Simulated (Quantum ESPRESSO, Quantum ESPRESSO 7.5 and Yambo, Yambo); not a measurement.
**Mg2Si (Fm-3m): a self-consistent loop beyond G0W0, cycle by cycle**

How far does self-consistency move the gap of Mg2Si (Fm-3m)?

Main program and level: Quantum ESPRESSO 7.5 and Yambo 5.3.0; PBE and many-body steps on it, plane waves.

### Step 1. The structure

The structure is cubic, space group Fm-3m (No. 225). Conventional cell: a = 6.350 Å, b = 6.350 Å, c = 6.350 Å, α = 90.00°, β = 90.00°, γ = 90.00°. Nearest to Mg lie 4 Si at 2.75 Å. Nearest to Si lie 8 Mg at 2.75 Å. Farther neighbours are not listed.

The cell and positions come from the Crystallography Open Database and are kept as given unless a step says otherwise.

### Step 2. Empty states on the mesh, 4×4×4 mesh, 106 bands

This step: Quantum ESPRESSO 7.5; DFT, PBE, plane waves, norm-conserving pseudopotentials.

The sums over transitions need many empty states on a uniform mesh; this step solves for them.

The input, pw.in:

```
&control
  calculation = 'nscf'
  prefix = 'x'
  outdir = 'o'
  pseudo_dir = 'pseudo'
/
&system
  ibrav = 0
  nat = 3
  ntyp = 2
  ecutwfc = 76.0
  nbnd = 106
  force_symmorphic = .true.
/
&electrons
  conv_thr = 1e-9
  electron_maxstep = 80
  diago_full_acc = .true.
  diago_thr_init = 5e-6
/
ATOMIC_SPECIES
  Mg 24.305 Mg.upf
  Si 28.085 Si.upf
CELL_PARAMETERS angstrom
  -0.0000000000 3.1750000000 3.1750000000
  3.1750000000 -0.0000000000 3.1750000000
  3.1750000000 3.1750000000 -0.0000000000
ATOMIC_POSITIONS crystal
  Mg 0.2500000000 0.2500000000 0.2500000000
  Mg 0.7500000000 0.7500000000 0.7500000000
  Si 0.0000000000 0.0000000000 0.0000000000
K_POINTS automatic
  4 4 4 0 0 0
```

The run is started by

```
$ OMP_NUM_THREADS=1 mpirun -n 8 pw.x -nk 4 -in pw.in > pw.out
```

The log of the run:

```text
Program PWSCF v.7.5 starts

     This program is part of the open-source Quantum ESPRESSO suite
     for quantum simulation of materials; please cite
         "P. Giannozzi et al., J. Phys.:Condens. Matter 21 395502 (2009);
         "P. Giannozzi et al., J. Phys.:Condens. Matter 29 465901 (2017);
         "P. Giannozzi et al., J. Chem. Phys. 152 154105 (2020);
     in publications or presentations arising from this work. More details at

     Atomic positions and unit cell read from directory:
     o/x.save/

     Message from routine setup:
[...]
70.9570  72.1438

          k =-0.3536-0.3536 0.3536 (  4850 PWs)   bands (ev):

[...]
62.6214  63.4409  64.6307  64.6307  66.3422  66.3422  66.8652  66.9071
    67.2555  67.2555  68.8180  68.8180  68.9489  69.5212  69.5212  71.3070
    72.4352  73.2392

          k = 0.3536 0.0000 0.0000 (  4833 PWs)   bands (ev):

     [... further k-points ...]

     highest occupied, lowest unoccupied level (ev):     5.8639    6.0666

     XML data file, pseudopotentials, collected wavefunctions

=------------------------------------------------------------------------------=
   JOB DONE.
=------------------------------------------------------------------------------=
```

Elapsed: 4 s, on 8 MPI ranks of Arm Neoverse V2, shared host; peak memory 0.54 GiB.

Numbers from this step:

```yaml
gap: 0.2027 eV
k_of_the_valence_top: 0, 0, 0
k_of_the_conduction_bottom: 0, -0.5, -0.5
least_direct_gap: 1.861 eV
k_points_computed: 8
lowest_point_of_the_top_converged_band_above_the_valence_top: 63.9215 eV
```

On this mesh the gap is 0.203 eV.

The density comes from a self-consistent run that is not shown.

### Step 3. Conversion and set-up

This step: Yambo 5.3.0; conversion and set-up on PBE, plane waves, norm-conserving pseudopotentials.

The states are converted to the many-body program's format and the q mesh is built.

The run is started by

```
$ (cd o/x.save; p2y > p2y.log; mv SAVE ../..); yambo > setup.log
```

The log of the run:

```text
 Yambo, version 5.3.0

 [02] CORE Variables Setup
 =========================

  [02.01] Unit cells
  ==================

  Cell kind             :  FCC
  Atoms in the cell     :  Mg  Si
  number of Mg atoms    :  2
  number of Si atoms    :  1

  List of atomic masses
  Mass of Mg    :  24.30500
  Mass of Si    :  28.08500

  List of atomic coordinates    : [cc]
  Mg1       :  2.999940  2.999940  2.999940  order 1
  Mg2       :  8.999821  8.999821  8.999821  order 2
  Si1       :  0.000000  0.000000  0.000000  order 3

[...]
==========================================

 IBZ Q-points                                      :   8
 BZ  Q-points                                      :   64

 K/Q-points units:
 rlu = crystal or reduced units; cc = cartesian coordinates; iku = interal k-units

 Q [1]          [rlu]:  0.000000  0.000000  0.000000
 Q [2]          [rlu]: -0.54531E-17 -0.54531E-17  0.25000
 Q [3]          [rlu]:  0.10906E-16  0.10906E-16 -0.50000
[...]
Q [7]          [rlu]: -0.14976E-16 -0.50000     -0.50000
 Q [8]          [rlu]:  0.250000 -0.500000 -0.250000

  [03.01] X indexes
  =================

   [03.01.01] Sigma indexes
   ========================

 [06] Game Over & Game summary
```

### Step 4. G0W0

G0W0 replaces the xc potential by the self-energy, built once from these orbitals. Only a window of levels is corrected, while the sums run over the empty bands that the input names.

This step: G0W0 on PBE, plane waves, norm-conserving pseudopotentials.

The input, gw1.in:

```
HF_and_locXC
gw0
dyson
ppa
em1d
rim_cut
RandQpts= 1000000
RandGvec= 1 RL
EXXRLvcs= 76 Ry
VXCRLvcs= 304 Ry
Chimod= "HARTREE"
% BndsRnXp
 1 | 106 |
%
NGsBlkXp= 9 Ry
% LongDrXp
 1 | 1 | 1 |
%
% GbndRnge
 1 | 106 |
%
DysSolver= "n"
ExtendOut
PPAPntXp= 27.21138 eV
% QPkrange
 1 | 1 | 11 | 14 |
 7 | 7 | 11 | 14 |
%
```

The run is started by

```
$ OMP_NUM_THREADS=1 mpirun -n 8 yambo -F gw1.in -J gw1 -C gw1 > gw1.log
```

The log of the run:

```text
 Yambo, version 5.3.0

 [02] CORE Variables Setup
 =========================

  [... cell, symmetries and grids as in the set-up ...]

  [02.05] Energies & Occupations
  ==============================

  [X] === General ===
  [X] Electronic Temperature                        :  0.000000  0.000000 [eV K]
  [X] Bosonic    Temperature                        :  0.000000  0.000000 [eV K]
  [X] Finite Temperature mode                       : no
  [X] El. density                                   :  0.37493E+24 [cm-3]
  [X] Fermi Level                                   :  5.863858 [eV]

  [X] === Gaps and Widths ===
  [X] Conduction Band Min                           :  0.202745 [eV]
  [X] Valence Band Max                              :  0.000000 [eV]
  [X] Filled Bands                                  :  12
  [X] Empty Bands                                   :   13  106
  [X] Direct Gap                                    :  1.861212 [eV]
  [X] Direct Gap localized at k                     :  1
  [X] Indirect Gap                                  :  0.202745 [eV]
  [X] Indirect Gap between kpts                     :   1   7
  [X] Last valence band width                       :  2.659366 [eV]
  [X] 1st conduction band width                     :  2.470837 [eV]

 [03] Transferred momenta grid and indexing
 ==========================================

 IBZ Q-points                                      :   8
 BZ  Q-points                                      :   64

 K/Q-points units:
 rlu = crystal or reduced units; cc = cartesian coordinates; iku = interal k-units

 Q [1]          [rlu]:  0.000000  0.000000  0.000000
 Q [2]          [rlu]: -0.54531E-17 -0.54531E-17  0.25000
 Q [3]          [rlu]:  0.10906E-16  0.10906E-16 -0.50000
 Q [4]          [rlu]:  0.74882E-17  0.25000      0.25000
 Q [5]          [rlu]:  0.17297E-16  0.25000      0.50000
 Q [6]          [rlu]:  0.10906E-16  0.25000     -0.25000
 Q [7]          [rlu]: -0.14976E-16 -0.50000     -0.50000
 Q [8]          [rlu]:  0.250000 -0.500000 -0.250000

 [04] Coloumb potential Random Integration (RIM)
 ===============================================

  [04.01] RIM initialization
  ==========================

  * Diagonal components only detected *

  8 x (sBL volume)        :  0.071778 [a.u.]
  sBZ random points       :  1000000
  Points outside the sBZ  :   7968281
  RL volume               :  0.574225 [a.u.]
  Integrated volume       :  0.576510 [a.u.]

  [04.02] RIM integrals
  =====================

  Gamma point sphere radius             :  0.075384 [a.u.]
  Points outside the sphere             :   800476
  [Int_sBZ(q=0) 1/q^2]*(Vol_sBZ)^(-1/3) =:  7.776341
                                 should be <:  7.795600

  Summary of Coulomb integrals for non-metallic bands |Q|[au] RIM/Bare

  Q [1] 0.100000E-4 0.997530 * Q [2] 0.226729 1.068569
  Q [4] 0.261805 1.067204 * Q [6] 0.370248 1.029847
  Q [5] 0.434154 1.022730 * Q [3] 0.453459 1.020753
  Q [7] 0.523609 1.017560 * Q [8] 0.585413 1.014308

 [05] Dipoles
 ============

  [05.01] Setup: observables and procedures
  =========================================

 [06] Dynamic Dielectric Matrix (PPA)
 ====================================

 [SLK-Inversion]  Pools        :  2
 [SLK-Inversion]  BLACS grid   :  2  2

 [WR./gw1//ndb.pp]---------------------------------------------------------------
  Brillouin Zone Q/K grids (IBZ/BZ)                :    8   64    8   64
  RL vectors                                       :   5817 [WF]
  Coulomb cutoff potential                         : none
  Electronic Temperature                           :  0.000000 [K]
  Bosonic    Temperature                           :  0.000000 [K]
  PPA    diel. fun.  energies                      : Perdew, Burke & Ernzerhof(X)+Perdew, Burke & Ernzerhof(C)
  wavefunctions                                    : Perdew, Burke & Ernzerhof(X)+Perdew, Burke & Ernzerhof(C)
  Global Gauge                                     : length
  X matrix size                                    :  229
  X band range                                     :    1  106
  X e/h energy range                               : -1.000000 -1.000000 [eV]
  X Time ordering                                  : R
  X Hxc Kernel                                     : HARTREE
  X Drude frequency                                :  0.000000  0.000000
  X poles                                          :  100.0000 [o/o]
  RL vectors in the sum                            :   5817
  [r,Vnl] included                                 : yes
  Field direction                                  :  0.577350E-5  0.577350E-5  0.577350E-5
  BZ energy Double Grid                            : no
  BZ energy DbGd points                            : 0
  BZ Q point size factor                           : -1.000000
  X Optical Averaged directions                    : none

 [07] Local Exchange-Correlation + Non-Local Fock
 ================================================

 [VXC] Plane waves :   38781
 [EXS] Plane waves :   4957

 QP @ state[ 1 ] K range:  1  1
 QP @ state[ 1 ] b range:  11  14
 QP @ state[ 2 ] K range:   7   7
 QP @ state[ 2 ] b range:  11  14

 [xc] Functional : Perdew, Burke & Ernzerhof(X)+Perdew, Burke & Ernzerhof(C)
 [xc] LIBXC used to calculate xc functional
  PP Number of Atomic Species                      :  2
  NLCC RL compoments                               :   38781
  PP Number of Atomic Species                      :  2
  NLCC RL compoments                               :   38781

 [xc] E_xc :  -17.07147 [Ha]
      E_xc :  -34.14294 [Ry]

  Local XC kind (lXC) : Perdew, Burke & Ernzerhof(X)+Perdew, Burke & Ernzerhof(C)
  Non-Local XC kind (nlXC) : Hartree-Fock

  Corrections @ K [1] :  [eV]
 <11|nlXC|11> = -11.28499  0.63044E-18 <11|lXC|11> = -10.07632 -0.47204E-16
 <12|nlXC|12> = -11.28471  0.35041E-17 <12|lXC|12> = -10.07632 -0.18882E-15
 <13|nlXC|13> = -5.185837  0.70840E-19 <13|lXC|13> = -9.238958 -0.94404E-16
 <14|nlXC|14> = -5.462732 -0.35710E-17 <14|lXC|14> = -9.525663  0.47204E-16

  Corrections @ K [7] :  [eV]
 <11|nlXC|11> = -11.85468  0.46686E-17 <11|lXC|11> = -9.783833  0.59009E-16
 <12|nlXC|12> = -11.85469  0.47120E-17 <12|lXC|12> = -9.783830  0.70806E-16
 <13|nlXC|13> = -4.453222  0.24531E-18 <13|lXC|13> = -7.735275 -0.32453E-16
 <14|nlXC|14> = -5.995902 -0.66200E-18 <14|lXC|14> = -9.451216  0.59006E-16

 [08] Dyson equation: Newton solver
 ==================================

  [08.01] G0W0 (W PPA)
  ====================

  [  GW  ] Bands range     :    1  106
  [GW/PPA] G damping       :  0.100000 [eV]

  QP @ state[ 1 ] K range:  1  1
  QP @ state[ 1 ] b range:  11  14
  QP @ state[ 2 ] K range:   7   7
  QP @ state[ 2 ] b range:  11  14

   Sc/G bands                                       :    1  106
   Sc/G damping                                     :  0.100000 ev
   Sc bands terminator                              : no
   Sx RL components                                 :   4957

   QP @ state[ 1 ] K range                          :  1  1
   QP @ state[ 1 ] b range                          :  11  14
   QP @ state[ 2 ] K range                          :   7   7
   QP @ state[ 2 ] b range                          :  11  14
   GF energies kind                                 : Perdew, Burke & Ernzerhof(X)+Perdew, Burke & Ernzerhof(C)
   GF WF`s kind                                     : Perdew, Burke & Ernzerhof(X)+Perdew, Burke & Ernzerhof(C)
   Xs energies kind                                 : Perdew, Burke & Ernzerhof(X)+Perdew, Burke & Ernzerhof(C)
   Xs WF`s kind                                     : Perdew, Burke & Ernzerhof(X)+Perdew, Burke & Ernzerhof(C)

 [11] Game Over & Game summary
```

Numbers from this step:

| Property | Result |
| --- | --- |
| G0W0 gap on the points computed | 0.6076 eV |
| starting gap on the mesh | 0.2027 eV |
| k of the valence top | 0, 0, 0 |
| k of the conduction bottom | 0, -0.5, -0.5 |
| least direct G0W0 gap on the computed points | 2.354 eV |
| Z at the valence top | 0.7594 |
| Z at the conduction bottom | 0.7813 |

The gap on the mesh goes from 0.20 eV to 0.61 eV, a correction of +0.40 eV.

### Step 5. evGW0, cycle 1

This step: evGW0 on PBE, plane waves, norm-conserving pseudopotentials.

gw3.in, as its differences from gw1.in of step 4:

```diff
@@ -25,4 +25,4 @@
 % QPkrange
- 1 | 1 | 11 | 14 |
- 7 | 7 | 11 | 14 |
+ 1 | 8 | 9 | 17 |
 %
+GfnQPdb= "E < ./gw2/ndb.QP"
```

The run is started by

```
$ OMP_NUM_THREADS=1 mpirun -n 8 yambo -F gw3.in -J gw3,gw1_W -C gw3 > gw3.log
```

The log of the run:

```text
 Yambo, version 5.3.0

 [02] CORE Variables Setup
 =========================

  [... cell, symmetries and grids as in the set-up ...]

  [02.05] Energies & Occupations
  ==============================

  [X] === General ===
  [X] Electronic Temperature                        :  0.000000  0.000000 [eV K]
  [X] Bosonic    Temperature                        :  0.000000  0.000000 [eV K]
  [X] Finite Temperature mode                       : no
  [X] El. density                                   :  0.37493E+24 [cm-3]
  [X] Fermi Level                                   :  5.863858 [eV]

  [X] === Gaps and Widths ===
  [X] Conduction Band Min                           :  0.202745 [eV]
  [X] Valence Band Max                              :  0.000000 [eV]
  [X] Filled Bands                                  :  12
  [X] Empty Bands                                   :   13  106
  [X] Direct Gap                                    :  1.861212 [eV]
  [X] Direct Gap localized at k                     :  1
  [X] Indirect Gap                                  :  0.202745 [eV]
  [X] Indirect Gap between kpts                     :   1   7
  [X] Last valence band width                       :  2.659366 [eV]
  [X] 1st conduction band width                     :  2.470837 [eV]

 [03] Transferred momenta grid and indexing
 ==========================================

 IBZ Q-points                                      :   8
 BZ  Q-points                                      :   64

 K/Q-points units:
 rlu = crystal or reduced units; cc = cartesian coordinates; iku = interal k-units

 Q [1]          [rlu]:  0.000000  0.000000  0.000000
 Q [2]          [rlu]: -0.54531E-17 -0.54531E-17  0.25000
 Q [3]          [rlu]:  0.10906E-16  0.10906E-16 -0.50000
[...]
[G+QP] Direct Gap localized at k                  :  1
  [G+QP] Indirect Gap                               :  0.607604 [eV]
  [G+QP] Indirect Gap between kpts                  :   1   7
  [G+QP] Last valence band width                    :  2.661904 [eV]
  [G+QP] 1st conduction band width                  :  2.452142 [eV]

  [coarse-grid] Minimum Bare Gap        [ev]:  0.202745
  [coarse-grid] Minimum Gap Correction  [ev]:  0.404859

  Eqp @ K [1]
  -71.94579 -71.94286 -40.52558 -40.52558 -40.52558 -40.51194 -40.51194 -40.51194
   -8.64529    -0.311932E-4 -0.110224E-3   0.00000      2.35394      3.24678      3.24676      3.24678
    6.27473   6.38703   7.23075   8.09945   8.09945   8.09945  12.19661  18.28284
  Eqp @ K [2]
[...]
Eqp @ K [3]
[...]
Eqp @ K [4]
[...]
Eqp @ K [5]
[...]
[... 2 further k-points ...]
  Eqp @ K [8]
[...]
-6.677626 -3.632261 -3.632258 -2.661904  3.059746  4.199020  4.198814  4.447738
    8.89305   9.31329   9.32746  11.37629  12.91346  12.92510  13.84944  13.84944

 [07] Dipoles
 ============

  [07.01] Setup: observables and procedures
  =========================================

 [08] Dynamic Dielectric Matrix (PPA)
 ====================================

   Sc/G bands                                       :    1  106
   Sc/G damping                                     :  0.100000 ev
   Sc bands terminator                              : no
   Sx RL components                                 :   4957

   QP @ state[ 1 ] K range                          :   1   8
   QP @ state[ 1 ] b range                          :   9  17
   GF energies kind                                 : Perdew, Burke & Ernzerhof(X)+Perdew, Burke & Ernzerhof(C)+ E < ./gw2/ndb.QP + @E Fit
   GF WF`s kind                                     : Perdew, Burke & Ernzerhof(X)+Perdew, Burke & Ernzerhof(C)
   Xs energies kind                                 : Perdew, Burke & Ernzerhof(X)+Perdew, Burke & Ernzerhof(C)
   Xs WF`s kind                                     : Perdew, Burke & Ernzerhof(X)+Perdew, Burke & Ernzerhof(C)

 [13] Game Over & Game summary
```

Numbers from this step:

```
quasiparticle gap on the mesh                         : 0.6377 eV
gap of the density functional on the mesh             : 0.2027 eV
k of the valence top                                  : 0, 0, 0
k of the conduction bottom                            : 0, -0.5, -0.5
least direct quasiparticle gap on the computed points : 2.411 eV
Z at the valence top                                  : 0.7629
Z at the conduction bottom                            : 0.7891
```

Against G0W0 in Yambo (4×4×4 mesh, 106 bands, screening to 122.5 eV, Godby-Needs plasmon pole), the gap moves by +0.030 eV.

The program's own table gives 0.723 eV, which is too large where the input levels are shifted: this version takes Σc at the unshifted level E₀, yet steps from the shifted one. The value above is the Newton step from E₀, E₀ + Z(Σc + Σx − Vxc), rebuilt from the printed columns.

### Step 6. evGW0, cycle 2

The corrected levels of the last cycle go back in.

gw4.in, as its differences from gw3.in of step 5:

```diff
@@ -27,2 +27,2 @@
 %
-GfnQPdb= "E < ./gw2/ndb.QP"
+GfnQPdb= "E < ./gw3_fix/ndb.QP"
```

The run is started by

```
$ OMP_NUM_THREADS=1 mpirun -n 8 yambo -F gw4.in -J gw4,gw1_W -C gw4 > gw4.log
```

The log of the run:

```text
 Yambo, version 5.3.0

 [02] CORE Variables Setup
 =========================

  [... cell, symmetries and grids as in the set-up ...]

  [02.05] Energies & Occupations
  ==============================

  [X] === General ===
  [X] Electronic Temperature                        :  0.000000  0.000000 [eV K]
  [X] Bosonic    Temperature                        :  0.000000  0.000000 [eV K]
  [X] Finite Temperature mode                       : no
  [X] El. density                                   :  0.37493E+24 [cm-3]
[...]
Sx RL components                                 :   4957

   QP @ state[ 1 ] K range                          :   1   8
   QP @ state[ 1 ] b range                          :   9  17
   GF energies kind                                 : Perdew, Burke & Ernzerhof(X)+Perdew, Burke & Ernzerhof(C)+ E < ./gw2/ndb.QP + @E Fit+ E < ./gw3_fix/
   GF WF`s kind                                     : Perdew, Burke & Ernzerhof(X)+Perdew, Burke & Ernzerhof(C)
   Xs energies kind                                 : Perdew, Burke & Ernzerhof(X)+Perdew, Burke & Ernzerhof(C)
   Xs WF`s kind                                     : Perdew, Burke & Ernzerhof(X)+Perdew, Burke & Ernzerhof(C)

 [13] Game Over & Game summary
```

Numbers from this step:

- quasiparticle gap on the mesh: 0.6469 eV
- gap of the density functional on the mesh: 0.2027 eV
- k of the valence top: 0, 0, 0
- k of the conduction bottom: 0, -0.5, -0.5
- least direct quasiparticle gap on the computed points: 2.417 eV

Against the cycle before, the gap moves by +0.009 eV.

The program's own table gives 0.739 eV, which is too large where the input levels are shifted: this version takes Σc at the unshifted level E₀, yet steps from the shifted one. The value above is the Newton step from E₀, E₀ + Z(Σc + Σx − Vxc), rebuilt from the printed columns.

[end of part 1 of 2]

[Paths, hosts, dates, memory and timing lines, banners, echoed tables and standing remarks are left out of the program output.]

[Logs are printed without paths, hosts, clocks, repeated set-up lines and the standing remarks that a program may print on its own settings, such as how far it seeks lower states.]

[Runs of the session that timed out or met a known fault of the program may be left out.]

[Hosts, paths, dates, database ids (printed as entryN), source tags and the programs' standing remarks are cut or masked in the printed files.]
